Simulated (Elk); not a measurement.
# FeClO: which magnetic order is lowest

Aim: find out whether FeClO carries moments, and which collinear order costs least.

Method: PBE with U = 4.50 eV on Fe d; all-electron APW+lo, Dirac cores, scalar-relativistic bands, in Elk 11.2.3 (patched build).

The database entry behind the starting cell differs from later determinations by our own check (an axis about 3.3 % short against later determinations), so it need not match the best structure at ambient conditions.

**1. The structure**

The structure is orthorhombic, space group Pmmn (No. 59). The conventional cell has a = 3.300 Å, b = 3.750 Å, c = 7.650 Å, α = 90.00°, β = 90.00°, γ = 90.00°. Nearest to Fe lie 4 O at 1.88 to 2.15 Å and 2 Cl at 2.29 Å. Nearest to Cl lie 2 Fe at 2.29 Å. O has 4 Fe at 1.88 to 2.15 Å nearest. Farther neighbours and most contacts between anions are not listed.

Coordinates:

```cif
data_structure
_symmetry_space_group_name_H-M 'Pmmn:1'
_symmetry_Int_Tables_number 59
_cell_length_a 3.3000
_cell_length_b 3.7500
_cell_length_c 7.6500
_cell_angle_alpha 90.000
_cell_angle_beta 90.000
_cell_angle_gamma 90.000
_cell_volume 94.67
loop_
_atom_site_label
_atom_site_type_symbol
_atom_site_symmetry_multiplicity
_atom_site_Wyckoff_symbol
_atom_site_fract_x
_atom_site_fract_y
_atom_site_fract_z
_atom_site_occupancy
Fe1 Fe 2 b 0.00000 0.50000 0.09700 1
Cl1 Cl 2 a 0.50000 0.50000 0.30500 1
O1 O 2 a 0.50000 0.50000 0.91700 1
```

**2. Start 1: ferro ++**

Parallel moments need no larger cell; this start tests for a ferromagnetic state only. A Hubbard U of customary size acts on the open shell; it was not fitted to this crystal.

The last three numbers of an atom's line are a seed field in its sphere. It points against the wanted moment and shrinks by the factor reducebf each loop.

elk.in

```
tasks
  0

xctype
  20

rgkmax
  7.0

nempty
  8

swidth
  0.001837

reducebf
  0.6

epsengy
  1e-05

maxscl
  100

lmaxi
  3

lmaxo
  10

lmaxapw
  10

spinpol
  .true.

sppath
  './'

avec
  6.23609621127 0.00000000000 0.00000000000
  0.00000000000 7.08647296735 0.00000000000
  0.00000000000 0.00000000000 14.45640485339

atoms
  3
  'Fe.in'
  2
  0.0000000000 0.5000000000 0.0970000000   0.000000 0.000000 -0.400000
  0.5000000000 0.0000000000 0.9030000000   0.000000 0.000000 -0.400000
  'Cl.in'
  2
  0.5000000000 0.5000000000 0.3050000000   0.000000 0.000000 0.000000
  0.0000000000 0.0000000000 0.6950000000   0.000000 0.000000 0.000000
  'O.in'
  2
  0.5000000000 0.5000000000 0.9170000000   0.000000 0.000000 0.000000
  0.0000000000 0.0000000000 0.0830000000   0.000000 0.000000 0.000000

ngridk
  8 6 4

dft+u
  1 1
  1 2 0.165372 0.000000
```

On the command line:

```bash
> OMP_NUM_THREADS=4 elk
```

Numbers of over 12 decimals in the logs are rounded to 6 here.

The log of the run:

```text
Warning(init1): few empty states an atom for a second variation :    8.000000000
 they are its basis, with spin, DFT+U, afieldc (12 by default), in Hartree-Fock and RDMFT; 30 and more for pressures

--- INFO.OUT ---
┌─────────────────────────┐
│ Elk code version 11.2.3 │
└─────────────────────────┘

All units are atomic (Hartree, Bohr, etc.)

┌─────────────────────────────────────────────────┐
│ Ground-state run starting from atomic densities │
└─────────────────────────────────────────────────┘

Lattice vectors :
   6.236096211       0.000000000       0.000000000
   0.000000000       7.086472967       0.000000000
   0.000000000       0.000000000       14.45640485

Reciprocal lattice vectors :
   1.007551053       0.000000000       0.000000000
   0.000000000      0.8866449271       0.000000000
   0.000000000       0.000000000      0.4346298662

Unit cell volume      :    638.8563912
Brillouin zone volume :   0.3882722578

Muffin-tin inner radius fraction :   0.1000000000E-01

Nuclei treated as point charges

Species : 1 (Fe)
 parameters loaded from : Fe.in
 name : iron
 nuclear charge    :   -26.00000000
 electronic charge :    26.00000000
 atomic mass :    101799.2075
 muffin-tin radius :    1.999435443
 number of radial points in muffin-tin :    993
 inner part over the whole radius :   0.9968022748E-02
 number on inner part of muffin-tin    :    697
 approximate nuclear radius :   0.7160107270E-04
 number of mesh points to nuclear radius :    335
 atomic positions (lattice), magnetic fields (Cartesian) :
  1 :   0.25000000  0.25000000  0.09700000    0.00000000  0.00000000 -0.40000000
  2 :  -0.25000000 -0.25000000 -0.09700000    0.00000000  0.00000000 -0.40000000

Species : 2 (Cl)
 parameters loaded from : Cl.in
 name : chlorine
 nuclear charge    :   -17.00000000
 electronic charge :    17.00000000
 atomic mass :    64626.86550
 muffin-tin radius :    2.200000000
 number of radial points in muffin-tin :    793
 inner part over the whole radius :   0.9992010025E-02
 number on inner part of muffin-tin    :    555
 approximate nuclear radius :   0.6305718926E-04
 number of mesh points to nuclear radius :    253
 atomic positions (lattice), magnetic fields (Cartesian) :
  1 :  -0.25000000  0.25000000  0.30500000    0.00000000  0.00000000  0.00000000
  2 :   0.25000000 -0.25000000 -0.30500000    0.00000000  0.00000000  0.00000000

Species : 3 (O)
 parameters loaded from : O.in
 name : oxygen
 nuclear charge    :   -8.000000000
 electronic charge :    8.000000000
 atomic mass :    29165.12205
 muffin-tin radius :    1.499576582
 number of radial points in muffin-tin :    593
 inner part over the whole radius :   0.9792960876E-02
 number on inner part of muffin-tin    :    405
 approximate nuclear radius :   0.5115538663E-04
 number of mesh points to nuclear radius :    175
 atomic positions (lattice), magnetic fields (Cartesian) :
  1 :  -0.25000000  0.25000000 -0.08300000    0.00000000  0.00000000  0.00000000
  2 :   0.25000000 -0.25000000  0.08300000    0.00000000  0.00000000  0.00000000

Total number of atoms per unit cell :    6
Total muffin-tin volume :    184.4187770
 ratio of muffin-tin to unit cell volume :   0.2886701605

Spin treatment :
 spin-polarised
 global magnetic field (Cartesian) :    0.000000000       0.000000000       0.000000000
 collinear magnetisation in z-direction

Number of Bravais lattice symmetries :    8
Number of crystal symmetries         :    8
Crystal has inversion symmetry
Real symmetric eigensolver will be used

k-point grid :      8     6     4
k-point offset :    0.000000000       0.000000000       0.000000000
k-point set is reduced with full crystal symmetry group
Total number of k-points :       60

Muffin-tin radius times maximum |G+k| :    7.000000000
 using average radius
Maximum |G+k| for APW functions       :    3.684849217
Maximum (1/2)|G+k|²                   :    6.789056876
Maximum |G| for potential and density :    12.00000000
Constant for pseudocharge density :    7
 order of it for each species :   14  14  14
 order of it for pair densities of each species (exact exchange by exxq0 0: 18) :   11  13   5
Radial integration step length :    1

G-vector grid sizes :     24    28    56
Number of G-vectors :    18635

Maximum angular momentum used for
 APW functions            :   10
 outer part of muffin-tin :   10
 inner part of muffin-tin :    3

Total nuclear charge    :   -102.0000000
Total core charge       :    44.00000000
Total valence charge    :    58.00000000
Total excess charge     :    0.000000000
Total electronic charge :    102.0000000

Effective Wigner radius, rₛ :    1.143505227

Number of empty states         :     48
Total number of valence states :    156
Total number of core states    :     44

Third-order local-orbitals added for an l without core states : T
Total number of local-orbitals :     72

Exchange-correlation functional :     20     0     0
 Perdew-Burke-Ernzerhof, Phys. Rev. Lett. 77, 3865 (1996)
 gradient requirement :    1
 generalised gradient approximation (GGA)

DFT+U calculation
 fully localised limit (FLL)
 see Phys. Rev. B 52, R5467 (1995)
 species : 1 (Fe), l = 2, U =   0.16537200, J =   0.00000000

Smearing type :    3
 Fermi-Dirac
Smearing width :   0.1837000000E-02
Effective electronic temperature (K) :    580.0787206

Mixing type :    3
 Broyden mixing, J. Phys. A: Math. Gen. 17, L317 (1984)

Kohn-Sham potential initialised from atomic data

┌──────────────────────────────┐
│ Self-consistent loop started │
└──────────────────────────────┘

┌─────────────────┐
│ Loop number : 1 │
└─────────────────┘

Energies :
 Fermi                       :     0.28714884858351E-01
 sum of occupied eigenvalues :     -2092.6785061057
 electron kinetic            :      3654.1836834365
 core electron kinetic       :      3306.0930505942
 Coulomb                     :     -7089.3229357821
 Coulomb potential           :     -5503.8476163009
 nuclear-nuclear             :     -402.59899853294
 electron-nuclear            :     -7882.4874314047
 Hartree                     :      1195.7634941555
 Madelung                    :     -4337.3991276317
 xc potential                :     -242.67081514194
 xc effective B-field        :    -0.436001
 external B-field            :      0.000000
 exchange                    :     -180.95273891232
 correlation                 :     -4.267228
 DFT+U                       :     0.620842
 electron entropic           :    -0.12068778772065E-02
 total energy                :     -3619.7395834078
 (external B-field energy excluded from total)

Density of states at Fermi energy :    106.7843665
 (states/Hartree/unit cell)

Estimated indirect band gap :   0.1784643595E-03
[...]
sum of occupied eigenvalues :     -2093.0656067976
 electron kinetic            :      3656.6900943605
 core electron kinetic       :      3306.5927717407
 Coulomb                     :     -7089.7482544928
 Coulomb potential           :     -5507.8552808435
 nuclear-nuclear             :     -402.59899853294
 electron-nuclear            :     -7879.3104240263
 Hartree                     :      1192.1611680664
 Madelung                    :     -4335.8206140711
 xc potential                :     -241.34872286227
 xc effective B-field        :    -0.743874
 external B-field            :      0.000000
 exchange                    :     -181.18592529013
 correlation                 :     -4.244997
 DFT+U                       :     0.696760
 electron entropic           :    -0.74990332703296E-03
 total energy                :     -3617.7930730048
 (external B-field energy excluded from total)

Density of states at Fermi energy :    68.89848592
 (states/Hartree/unit cell)

Estimated indirect band gap :   0.1008346918E-02
 from k-point 20 to k-point 59
Estimated direct band gap   :   0.9643502170E-02
 at k-point 44

Charges :
 core                        :    44.00000000
 valence                     :    58.00000000
 interstitial                :    8.950571353
 muffin-tins (core leakage)
  species : 1 (Fe)
   atom 1                    :    23.37887973     ( -0.2152490612E-06)
   atom 2                    :    23.37887973     ( -0.2152490612E-06)
  species : 2 (Cl)
   atom 1                    :    15.76174396     (  0.1496231130E-04)
   atom 2                    :    15.76174396     (  0.1496231130E-04)
  species : 3 (O)
   atom 1                    :    7.384090629     (  0.1040719717E-06)
   atom 2                    :    7.384090629     (  0.1040719717E-06)
 total in muffin-tins        :    93.04942865
 total calculated charge     :    101.9999632
 total charge                :    102.0000000
 error                       :   0.3676889990E-04

Moments :
 interstitial                :   0.6189424690
 muffin-tins
  species : 1 (Fe)
   atom 1                    :    4.131458924
   atom 2                    :    4.131458924
  species : 2 (Cl)
   atom 1                    :   0.1978707902
   atom 2                    :   0.1978707902
  species : 3 (O)
   atom 1                    :   0.1797599700
   atom 2                    :   0.1797599700
 total in muffin-tins        :    9.018179367
 total moment                :    9.637121837

RMS change in Kohn-Sham potential (target) :    2.955140946     (  0.1000000000E-05)
Absolute change in total energy (target)   :    1.946510403     (  0.1000000000E-04)

[... loops 3 to 24 left out ...]

┌──────────────────┐
│ Loop number : 25 │
└──────────────────┘

Energies :
 Fermi                       :     0.137066
 sum of occupied eigenvalues :     -2083.1531878468
 electron kinetic            :      3658.5104772623
 core electron kinetic       :      3305.4326057909
 Coulomb                     :     -7092.6971051702
 Coulomb potential           :     -5501.2802114623
 nuclear-nuclear             :     -402.59899853294
 electron-nuclear            :     -7891.6140895353
 Hartree                     :      1201.5159828981
 Madelung                    :     -4342.0569994390
 xc potential                :     -239.64206055663
 xc effective B-field        :    -0.741393
 external B-field            :      0.000000
 exchange                    :     -181.25604607196
 correlation                 :     -4.263077
 DFT+U                       :     0.752035
 electron entropic           :    -0.27417106214197E-05
 total energy                :     -3618.9537185054
 (external B-field energy excluded from total)

Density of states at Fermi energy :   0.9552311947E-01
 (states/Hartree/unit cell)

Estimated indirect band gap :   0.2455599377E-01
 from k-point 19 to k-point 41
Estimated direct band gap   :   0.4114442973E-01
 at k-point 41

Charges :
 core                        :    44.00000000
 valence                     :    58.00000000
 interstitial                :    9.190168493
 muffin-tins (core leakage)
  species : 1 (Fe)
   atom 1                    :    23.78552484     ( -0.2152518981E-06)
   atom 2                    :    23.78552484     ( -0.2152518981E-06)
  species : 2 (Cl)
   atom 1                    :    15.73841170     (  0.1525429862E-04)
   atom 2                    :    15.73841170     (  0.1525429862E-04)
  species : 3 (O)
   atom 1                    :    6.880979218     (  0.1146991864E-06)
   atom 2                    :    6.880979218     (  0.1146991864E-06)
 total in muffin-tins        :    92.80983151
 total calculated charge     :    101.9999608
 total charge                :    102.0000000
 error                       :   0.3917167014E-04

Moments :
 interstitial                :   0.5691466739
 muffin-tins
  species : 1 (Fe)
   atom 1                    :    4.091354496
   atom 2                    :    4.091354496
  species : 2 (Cl)
   atom 1                    :   0.2527061520
   atom 2                    :   0.2527061520
  species : 3 (O)
   atom 1                    :   0.3712795464
   atom 2                    :   0.3712795464
 total in muffin-tins        :    9.430680389
 total moment                :    9.999827063

RMS change in Kohn-Sham potential (target) :   0.2967760834E-06 (  0.1000000000E-05)
Absolute change in total energy (target)   :   0.1712851827E-05 (  0.1000000000E-04)

Convergence targets achieved

┌──────────────────┐
│ Loop number : 26 │
└──────────────────┘

Energies :
 Fermi                       :     0.137066
 sum of occupied eigenvalues :     -2083.1531865556
 electron kinetic            :      3658.5104779114
 core electron kinetic       :      3305.4326035475
 Coulomb                     :     -7092.6971122563
 Coulomb potential           :     -5501.2802070360
 nuclear-nuclear             :     -402.59899853294
 electron-nuclear            :     -7891.6141080459
 Hartree                     :      1201.5159943226
 Madelung                    :     -4342.0570087383
 xc potential                :     -239.64206511231
 xc effective B-field        :    -0.741392
 external B-field            :      0.000000
 exchange                    :     -181.25604630080
 correlation                 :     -4.263077
 DFT+U                       :     0.752035
 electron entropic           :    -0.27417545090206E-05
 total energy                :     -3618.9537251994
 (external B-field energy excluded from total)

Density of states at Fermi energy :   0.9552481281E-01
 (states/Hartree/unit cell)

Estimated indirect band gap :   0.2455594318E-01
 from k-point 19 to k-point 41
Estimated direct band gap   :   0.4114443827E-01
 at k-point 41

Charges :
 core                        :    44.00000000
 valence                     :    58.00000000
 interstitial                :    9.190168569
 muffin-tins (core leakage)
  species : 1 (Fe)
   atom 1                    :    23.78552516     ( -0.2152526051E-06)
   atom 2                    :    23.78552516     ( -0.2152526051E-06)
  species : 2 (Cl)
   atom 1                    :    15.73841155     (  0.1525429811E-04)
   atom 2                    :    15.73841155     (  0.1525429811E-04)
  species : 3 (O)
   atom 1                    :    6.880978998     (  0.1146996189E-06)
   atom 2                    :    6.880978998     (  0.1146996189E-06)
 total in muffin-tins        :    92.80983143
 total calculated charge     :    101.9999608
 total charge                :    102.0000000
 error                       :   0.3917166450E-04

Moments :
 interstitial                :   0.5691456393
 muffin-tins
  species : 1 (Fe)
   atom 1                    :    4.091353819
   atom 2                    :    4.091353819
  species : 2 (Cl)
   atom 1                    :   0.2527064297
   atom 2                    :   0.2527064297
  species : 3 (O)
   atom 1                    :   0.3712804615
   atom 2                    :   0.3712804615
 total in muffin-tins        :    9.430681420
 total moment                :    9.999827060

┌──────────────────────────────┐
│ Self-consistent loop stopped │
└──────────────────────────────┘

Wrote STATE.OUT
```

It took 25 min on 4 threads of Arm Neoverse V1, shared host; peak memory 0.69 GiB.

Spin moment in the muffin-tin sphere by atom:

```
atom  spin moment in the muffin-tin sphere (μB)
 Fe1                                       4.09
 Fe2                                       4.09
 Cl3                                       0.25
 Cl4                                       0.25
  O5                                       0.37
  O6                                       0.37
```

This step gave:

* density of states at the Fermi level: 0.003510 states/eV/cell
* moment between the spheres: 0.5691 μB
* magnetization: 10.000 μB
* final state: ferromagnetic

After 26 cycles the largest moment stands at 4.09 μB.

(Continued in part 2 of 2.)

[Logs and program files are shortened in this print: banners, set-up blocks, solver, clock and traceback lines can be left out without a mark of their own.]

[Logs are printed without paths, hosts, clocks, repeated set-up lines and the standing remarks that a program may print on its own settings, such as how far it seeks lower states.]

[Hosts, paths, dates, database ids (printed as entryN), source tags and the programs' standing remarks are cut or masked in the printed files.]

[Where a cell is said to come from a database of computed structures, the database is the Materials Project.]
